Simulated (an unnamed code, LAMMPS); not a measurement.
# Glassy 25SiO2-50B2O3-12MgO-12CaO (mol %) (60 atoms): a short ab initio trajectory

Aim: follow glassy 25SiO2-50B2O3-12MgO-12CaO (mol %) (60 atoms) for a short time with forces from DFT, then look at structure and electrons in the last frame.

Program: the unnamed code. Level of theory: Kohn-Sham DFT, PBE, PAW (set soft_2), plane waves. Results are calculated unless marked as measured.

### 1. Starting point

The cell holds 60 atoms: 4 Si, 16 B, 2 Mg, 2 Ca and 36 O. Cell: a = 8.841 Å, b = 8.841 Å, c = 8.841 Å, α = 90.0°, β = 90.0°, γ = 90.0°. 60 atoms (4 Si, 16 B, 2 Mg, 2 Ca, 36 O) placed at random at 2.19 g/cm³, melted at 3000 K for 20 ps at fixed volume with the Buckingham and Coulomb pair potential of Guillot and Sator (Geochim. Cosmochim. Acta 71, 1249 (2007)) with the boron terms of Wang et al. (J. Non-Cryst. Solids 498, 294 (2018)). Quenched from 3000 K to 300 K at 10 K/ps and fixed volume, held 10 ps at zero pressure, then minimised at fixed cell.

What the set-up can't give: The quench rate of 10 K/ps is many orders above laboratory rates, so the cell is likely richer in defects and strain than a real sample. The network of bonds at the start is that of the classical potential that made the cell. Only the Γ point is sampled, in a cell whose shortest periodic width is 9 Å.

### 2. The classical run that made the cell

A classical potential makes the cell.

This step: classical MD, Buckingham and Coulomb pair potential of Guillot and Sator (Geochim. Cosmochim. Acta 71, 1249 (2007)) with the boron terms of Wang et al. (J. Non-Cryst. Solids 498, 294 (2018)) (LAMMPS 22 Jul 2025 - Update 4).

in.lmp

```
# melt-quench of Si4B16Mg2Ca2O36
units metal
atom_style charge
boundary p p p
region box block 0 9.0953 0 9.0953 0 9.0953
create_box 5 box
mass 1 28.0850   # Si
mass 2 10.8100   # B
mass 3 24.3050   # Mg
mass 4 40.0780   # Ca
mass 5 15.9990   # O
create_atoms 1 random 4 506191 NULL overlap 1.5 maxtry 2000
create_atoms 2 random 16 506198 NULL overlap 1.5 maxtry 2000
create_atoms 3 random 2 506205 NULL overlap 1.5 maxtry 2000
create_atoms 4 random 2 506212 NULL overlap 1.5 maxtry 2000
create_atoms 5 random 36 506219 NULL overlap 1.5 maxtry 2000
pair_style buck/coul/long 9.0
pair_coeff * * 0.0 1.0 0.0
pair_coeff 1 5 50306.10 0.161 46.2978   # Si-O
pair_coeff 2 5 206941.81 0.124 35.0018   # B-O
pair_coeff 3 5 32652.64 0.178 27.281   # Mg-O
pair_coeff 4 5 155667.70 0.178 42.2597   # Ca-O
pair_coeff 5 5 9022.79 0.265 85.0921   # O-O
pair_coeff 2 2 484.40 0.35 0.0   # B-B
pair_coeff 1 2 337.70 0.29 0.0   # Si-B
set type 1 charge 1.89
set type 2 charge 1.4175
set type 3 charge 0.945
set type 4 charge 0.945
set type 5 charge -0.945
kspace_style pppm 1.0e-4
neigh_modify delay 0 every 1 check yes
thermo_style custom step time temp pe press density
thermo_modify norm yes
# [... 20 lines left out ...]
thermo 3333
fix md all npt temp 300 300 0.1 iso 0 0 1
run 10000 post no
unfix md
thermo 100
min_style cg
minimize 0 1e-3 2000 20000
write_dump all custom glass.dump id type xs ys zs modify sort id
```

Started as:

```console
$ lmp -in in.lmp -log none -nocite
```

Numbers of over 12 decimals in the logs are rounded to 6 here.

The program printed:

```text
LAMMPS (22 Jul 2025 - Update 4)
Created orthogonal box = (0 0 0) to (9.0953 9.0953 9.0953)
Created 4 atoms
Created 16 atoms
Created 2 atoms
Created 2 atoms
Created 36 atoms
PPPM initialization ...
  G vector (1/distance) = 0.33111179
  grid = 8 8 8
  estimated relative force accuracy = 5.0695275e-05
   Step          Time           Temp          PotEng         Press         Density
         0   0              0              0.50462261     1019882.7      2.1849743
       100   0.1            0             -10.945409     -18187.073      2.1849743
       101   0.101          0             -10.946264     -20269.661      2.1849743
Minimization stats:
  Stopping criterion = energy tolerance
  Energy initial, next-to-last, final =
     0.504622605207059  -10.9454089629357  -10.9462642383832
  Force two-norm initial, final = 286.67041 2.4840427
  Iterations, force evaluations = 101 168
   Step          Time           Temp          PotEng         Press         Density
         0   0              3000          -10.946264      12209.583      2.1849743
       500   0.5            2887.6579     -10.739259      65544.252      2.1849743
      1000   1              2906.5633     -10.586665      56231.664      2.1849743
[... 3 lines left out ...]
      3333   3.333          2704.4971     -10.57464      -39649.735      2.1849743
      6666   6.666          2612.2921     -10.606026     -17344.226      2.1849743
      9999   9.999          3653.8026     -10.619728     -2761.3064      2.1849743
     13332   13.332         3088.8015     -10.574987     -5399.862       2.1849743
     16665   16.665         2253.8855     -10.562857      46843.478      2.1849743
[... 2 lines left out ...]
   Step          Time           Temp          PotEng         Press         Density
[... 12 lines left out ...]
   Step          Time           Temp          PotEng         Press         Density
[... 3 lines left out ...]
    299970   299.97         291.83322     -11.059743     -15832.859      2.4060968
    301000   301            252.21176     -11.066448     -12036.083      2.3789274
   Step          Time           Temp          PotEng         Press         Density
    301000   301            252.21176     -11.066454     -12040.848      2.3789274
    301057   301.057        252.21176     -11.101005     -5819.9486      2.3789274
Minimization stats:
  Stopping criterion = linesearch alpha is zero
  Energy initial, next-to-last, final =
     -11.0664538621596  -11.1010049123642  -11.1010049123642
  Force two-norm initial, final = 12.938662 0.075822669
  Iterations, force evaluations = 57 139
```

### 3. Single point at the start

A single point comes first, to see the forces before anything moves.

input.yaml

```yaml
crystal:
  lattice:
    - [8.84108, 0.0, 0.0]
    - [0.0, 8.84108, 0.0]
    - [0.0, 0.0, 8.84108]
  atoms:
    - { symbol: Si, position: [0.27569, 0.41376, 0.07712] }
    - { symbol: Si, position: [0.88252, 0.96674, 0.60343] }
    - { symbol: Si, position: [0.74444, 0.75293, 0.30162] }
    - { symbol: Si, position: [0.28049, 0.94698, 0.90536] }
    - { symbol: B, position: [0.51987, 0.31212, 0.90603] }
    - { symbol: B, position: [0.52307, 0.73856, 0.86879] }
    - { symbol: B, position: [0.64826, 0.44361, 0.67081] }
    - { symbol: B, position: [0.08735, 0.6728, 0.96318] }
    - { symbol: B, position: [0.14676, 0.13478, 0.10184] }
    - { symbol: B, position: [0.03684, 0.19236, 0.80275] }
    - { symbol: B, position: [0.92819, 0.65533, 0.5506] }
    - { symbol: B, position: [0.13605, 0.4435, 0.64746] }
    - { symbol: B, position: [0.58433, 0.9588, 0.50969] }
    - { symbol: B, position: [0.30222, 0.06641, 0.59229] }
    - { symbol: B, position: [0.00752, 0.91763, 0.29061] }
    - { symbol: B, position: [0.37353, 0.61845, 0.61107] }
    - { symbol: B, position: [0.80186, 0.64662, 0.83798] }
    - { symbol: B, position: [0.48028, 0.61884, 0.15378] }
    - { symbol: B, position: [0.28484, 0.75798, 0.34199] }
    - { symbol: B, position: [0.65261, 0.18199, 0.15033] }
    - { symbol: Mg, position: [0.70828, 0.45138, 0.34062] }
    - { symbol: Mg, position: [0.47395, 0.93146, 0.13443] }
    - { symbol: Ca, position: [0.40157, 0.31973, 0.41223] }
    - { symbol: Ca, position: [0.87923, 0.94449, 0.97362] }
    - { symbol: O, position: [0.18871, 0.27886, 0.16729] }
    - { symbol: O, position: [0.82933, 0.64391, 0.42826] }
    - { symbol: O, position: [0.45265, 0.88123, 0.90803] }
    - { symbol: O, position: [0.16769, 0.55346, 0.02599] }
    - { symbol: O, position: [0.07043, 0.16064, 0.95373] }
    - { symbol: O, position: [0.28625, 0.04726, 0.06288] }
    - { symbol: O, position: [0.04858, 0.03948, 0.19027] }
    - { symbol: O, position: [0.36781, 0.3348, 0.93794] }
    - { symbol: O, position: [0.57984, 0.33498, 0.76259] }
    - { symbol: O, position: [0.93695, 0.97255, 0.42902] }
    - { symbol: O, position: [0.9191, 0.78573, 0.64075] }
    - { symbol: O, position: [0.48557, 0.63013, 0.98993] }
    - { symbol: O, position: [0.89149, 0.8195, 0.21323] }
    - { symbol: O, position: [0.61561, 0.27262, 0.0257] }
    - { symbol: O, position: [0.67061, 0.02886, 0.12297] }
    - { symbol: O, position: [0.76371, 0.53143, 0.73559] }
    - { symbol: O, position: [0.26314, 0.02407, 0.73935] }
    - { symbol: O, position: [0.15508, 0.81229, 0.93111] }
    - { symbol: O, position: [0.28893, 0.48606, 0.63866] }
    - { symbol: O, position: [0.64297, 0.24203, 0.29451] }
    - { symbol: O, position: [0.59071, 0.47135, 0.52797] }
    - { symbol: O, position: [0.07781, 0.33083, 0.74043] }
    - { symbol: O, position: [0.69948, 0.99167, 0.6115] }
    - { symbol: O, position: [0.40538, 0.47843, 0.19619] }
    - { symbol: O, position: [0.6339, 0.6324, 0.21349] }
    - { symbol: O, position: [0.46329, 0.68318, 0.72362] }
    - { symbol: O, position: [0.62721, 0.86671, 0.38869] }
    - { symbol: O, position: [0.335, 0.6992, 0.48012] }
    - { symbol: O, position: [0.03667, 0.54466, 0.57621] }
    - { symbol: O, position: [0.68979, 0.75434, 0.86628] }
    - { symbol: O, position: [0.21592, 0.16875, 0.51282] }
    - { symbol: O, position: [0.14226, 0.82312, 0.32708] }
    - { symbol: O, position: [0.93676, 0.65192, 0.91919] }
    - { symbol: O, position: [0.43833, 0.01545, 0.52774] }
    - { symbol: O, position: [0.95282, 0.08165, 0.72758] }
    - { symbol: O, position: [0.38367, 0.74501, 0.21787] }
kpoints:
  mp_grid: { grid: [1, 1, 1] }
hamiltonian:
  xc: pbe
scf:
  occupations: { method: fixed }
output:
  forces: true
```

Started as:

```console
$ dft run input.yaml --threads 4 --pin off --max-ram 8192MiB --backend cpu --events-out ev --progress --plain --runs-dir out
```

The program printed:

```text
Engine: dft, x86_64-unknown-linux-gnu
Pseudopotentials: kind: paw
Pseudopotential: Si, paw, valence charge 4, recommended cutoff 420 eV (normal), Si.paw
Pseudopotential: B, paw, valence charge 3, recommended cutoff 420 eV (normal), B.paw
Pseudopotential: Mg, paw, valence charge 10, recommended cutoff 420 eV (normal), Mg.paw
Pseudopotential: Ca, paw, valence charge 10, recommended cutoff 420 eV (normal), Ca.paw
Pseudopotential: O, paw, valence charge 6, recommended cutoff 420 eV (normal), O.paw
Functional definition: PBE
  parameter kappa = 0.804
  parameter beta = 0.066725
  exchange = pbe_x(kappa = kappa, mu = beta*pi^2/3)
  correlation = pbe_c(beta = beta)
Crystal: 60 atoms, lattice volume = 691.060 Å³
Basis set: ecut = 420 eV, 13517 PW (Γ), exchange–correlation on 120×120×120 points (8 copies of the dense FFT grid, shifted against one another)
Bands: 220, of which v1, the nominal top of the filled ones, is band 160 counted from 1 (159 counted from 0)
Symmetry: 1 space group operations
Space group: P1 (ITA 1), of the structure as read, at distance tolerance 8.8e-5 Å
k-points: 1
Non-local potential: Si, projectors of the file, l = 0: 2, l = 1: 2, l = 2: 2
Non-local potential: B, projectors of the file, l = 0: 2, l = 1: 2, l = 2: 1
Non-local potential: Mg, projectors of the file, l = 0: 3, l = 1: 2, l = 2: 1
Non-local potential: Ca, projectors of the file, l = 0: 3, l = 1: 2, l = 2: 2
Non-local potential: O, projectors of the file, l = 0: 2, l = 1: 2, l = 2: 1
PAW form: soft (Blöchl's): semilocal exchange-correlation on the pseudo side does not see the compensation charge
PAW one-centre angular grid: Si, 110 points (default); XC on 64 Gauss nodes
PAW one-centre angular grid: B, 110 points (default); XC on 64 Gauss nodes
PAW one-centre angular grid: Mg, 110 points (default); XC on 64 Gauss nodes
PAW one-centre angular grid: Ca, 110 points (default); XC on 64 Gauss nodes
PAW one-centre angular grid: O, 110 points (default); XC on 64 Gauss nodes
Initial density: superposition of atomic densities (neutral atoms: chi_scale 0, normalization atom), corrected by the library's trained network
Initial wavefunctions: pseudopotential atomic-orbital guess
Functional: x = pbe(κ = 0.804, μ = 0.219515), c = pbe(β = 0.066725)
SCF iter   1: F=—  HF=-33001.056857 eV  |F-HF|=—  |Δ(HF+E_count)|=         —  Δρ=3.81e-3  dr2=1.05e-1  ethr=1.77e-3  ⟨swp⟩=6.0  Hψ=726  notcnv=0  defer=56
preconditioner: auto → Resta (q_TF=auto, 2.400 Å⁻¹)  ε∞=3.1  [insulator: Δε(μ)=3.853 eV  Ē_g=16.784 eV  n_scr=170 (ndim 8)  ℏωp=24.5 eV  f_vac=0.155  ε∞_Penn≈3.1]
SCF iter   2: F=—  HF=-33001.053733 eV  |F-HF|=—  |Δ(HF+E_count)|=   3.12e-3  Δρ=2.00e-3  dr2=2.06e-2  ethr=3.27e-5  ⟨swp⟩=3.0  Hψ=343  notcnv=0  defer=58
SCF iter   3: F=—  HF=-33001.054487 eV  |F-HF|=—  |Δ(HF+E_count)|=   7.54e-4  Δρ=8.76e-4  dr2=6.33e-3  ethr=6.42e-6  ⟨swp⟩=3.0  Hψ=279  notcnv=0  defer=44
automatic band count: iteration 3 solves 206 bands in place of 220: the levels show a gap, and the empty bands left out lie too high to hold charge; the band table lists the bands solved (type scf.n_extra_bands for more)
SCF iter   4: F=—  HF=-33001.054717 eV  |F-HF|=—  |Δ(HF+E_count)|=   2.31e-4  Δρ=3.20e-4  dr2=7.05e-4  ethr=1.98e-6  ⟨swp⟩=3.0  Hψ=279  notcnv=0  defer=44
SCF iter   5: F=—  HF=-33001.054647 eV  |F-HF|=—  |Δ(HF+E_count)|=   7.01e-5  Δρ=1.30e-4  dr2=1.20e-4  ethr=2.20e-7  ⟨swp⟩=3.0  Hψ=298  notcnv=0  defer=44
SCF iter   6: F=—  HF=-33001.054641 eV  |F-HF|=—  |Δ(HF+E_count)|=   6.79e-6  Δρ=5.17e-5  dr2=1.91e-5  ethr=3.76e-8  ⟨swp⟩=2.0  Hψ=276  notcnv=0  defer=44
SCF iter   7: F=—  HF=-33001.054610 eV  |F-HF|=—  |Δ(HF+E_count)|=   3.06e-5  Δρ=1.78e-5  dr2=2.49e-6  ethr=5.97e-9  ⟨swp⟩=2.0  Hψ=360  notcnv=0  defer=44
SCF iter   8: F=—  HF=-33001.054611 eV  |F-HF|=—  |Δ(HF+E_count)|=   1.09e-6  Δρ=1.38e-5  dr2=1.12e-6  ethr=7.77e-10  ⟨swp⟩=2.0  Hψ=301  notcnv=0  defer=44
SCF iter   9: F=-33001.054611 eV  HF=-33001.054611 eV  |F-HF|=1.09e-8  |Δ(HF+E_count)|=   9.82e-8  Δρ=2.35e-6  dr2=4.91e-8  ethr=3.13e-11  ⟨swp⟩=3.0  Hψ=816  notcnv=0
SCF 1 converged in 9 iterations: F = -33001.054611 eV  dr2 = 4.91e-8
  greatest PAW one-centre occupation: 1.000 electrons in one spin orbital (limit 2), on the Mg atom at site 21 (counted from 0), in its partial waves of l = 0
SCF converged after 9 iterations
Free energy (F): -33001.054611 eV
Harris-Foulkes:  -33001.054611 eV  (|F-HF|=1.09e-8)
Internal energy: -33001.054611 eV  (E = F + TS)
E sigma→0 (E₀):  -33001.054611 eV
Fermi energy:    3.924948 eV
--- Per-component energies (eV) ---
  E_band       = -2320.227026
  E_kinetic    = 8024.754483
  E_local      = -25119.557084  (includes V_loc(G=0)·N_el)
  E_nonlocal   = 2326.402028
  E_hartree    = 9297.317302
  E_xc         = -3710.812610
  E_vxc        = -4587.186508  (∫ρ·V_xc dr)
  E_paw        = -11332.012413  (= ΣΔE_a)
  E_vpaw       = -1559.359204  (= ΣTr[D̂ρ^β])
  E_aug_tail   = 0.091938  (compensation charges beyond the density's cutoff)
  E_ewald      = -12487.238255
  E_smearing   = -0.000000  (= −TS)
  E_closure    = 0.000000  (closes the sum)
  Σ components = -33001.054611   (vs F -33001.054611, Δ=0.00e0)
--- Forces (eV/Å), atoms counted from 1 ---
  atom   1  Si     0.68913257    -0.09106533    -0.79552436
  atom   2  Si     0.30705164    -0.75199231    -3.32097838
  atom   3  Si     0.36576748     1.72452935     1.12370007
  atom   4  Si     0.60586145    -0.43471933    -1.44718646
  atom   5  B      0.63243010     0.76101510     0.79922502
  atom   6  B     -0.82743913    -2.19865769     0.28608000
  atom   7  B     -1.24225626     0.86792699     0.77297312
  atom   8  B      0.74811470    -0.99172332    -0.50642431
  atom   9  B     -0.63780934    -0.57654007     0.87409967
  atom  10  B      1.63703389     1.17901395     0.44292747
  atom  11  B      1.00690369    -0.01177634     0.80953052
  atom  12  B     -0.44352670     0.77615416     0.50087602
  atom  13  B      0.22332063    -0.03112409     0.81436188
  atom  14  B     -1.33550807     1.96369176    -0.97578500
[...]
atom  59  O     -0.47121459    -0.14248368     0.49778755
  atom  60  O     -0.11657014     0.99141038     0.04632164
  max |Σ_I F_I| component: 4.08e-5 eV/Å
```

Wall time 3.5 s (4 threads of Intel Xeon Platinum 8375C at 2.90GHz (Ice Lake), shared host); peak memory 0.88 GiB; 11 s of CPU time.

The column dr2 measures how far the density is from self-consistency, as an energy; F and HF (Harris–Foulkes) agree once it is small.

Read from the output:

* free energy: -33001.0546 eV
* free energy per atom: -550.0176 eV/atom
* SCF cycles: 9
* r.m.s. force component: 0.8877 eV/Å
* longest force: 3.419 eV/Å
* Fermi energy: 3.925 eV

The r.m.s. force component of 0.89 eV/Å sets the starting point.

Length of the force by element:

| element | coordination | atoms | mean length of the force (eV/Å) | spread | least | most |
| --- | --- | --- | --- | --- | --- | --- |
| B | all | 16 | 1.74 | 0.566 | 0.845 | 2.73 |
| Ca | all | 2 | 1.12 | 0.0375 | 1.08 | 1.16 |
| Mg | all | 2 | 0.529 | 0.210 | 0.319 | 0.740 |
| O | all | 36 | 1.22 | 0.582 | 0.299 | 2.56 |
| Si | all | 4 | 2.05 | 0.872 | 1.06 | 3.42 |

(Continued in part 2 of 4.)

[Logs are printed without paths, hosts, clocks, repeated set-up lines and the standing remarks that a program may print on its own settings, such as how far it seeks lower states.]

[Hosts, paths, dates, database ids (printed as entryN), source tags and the programs' standing remarks are cut or masked in the printed files.]
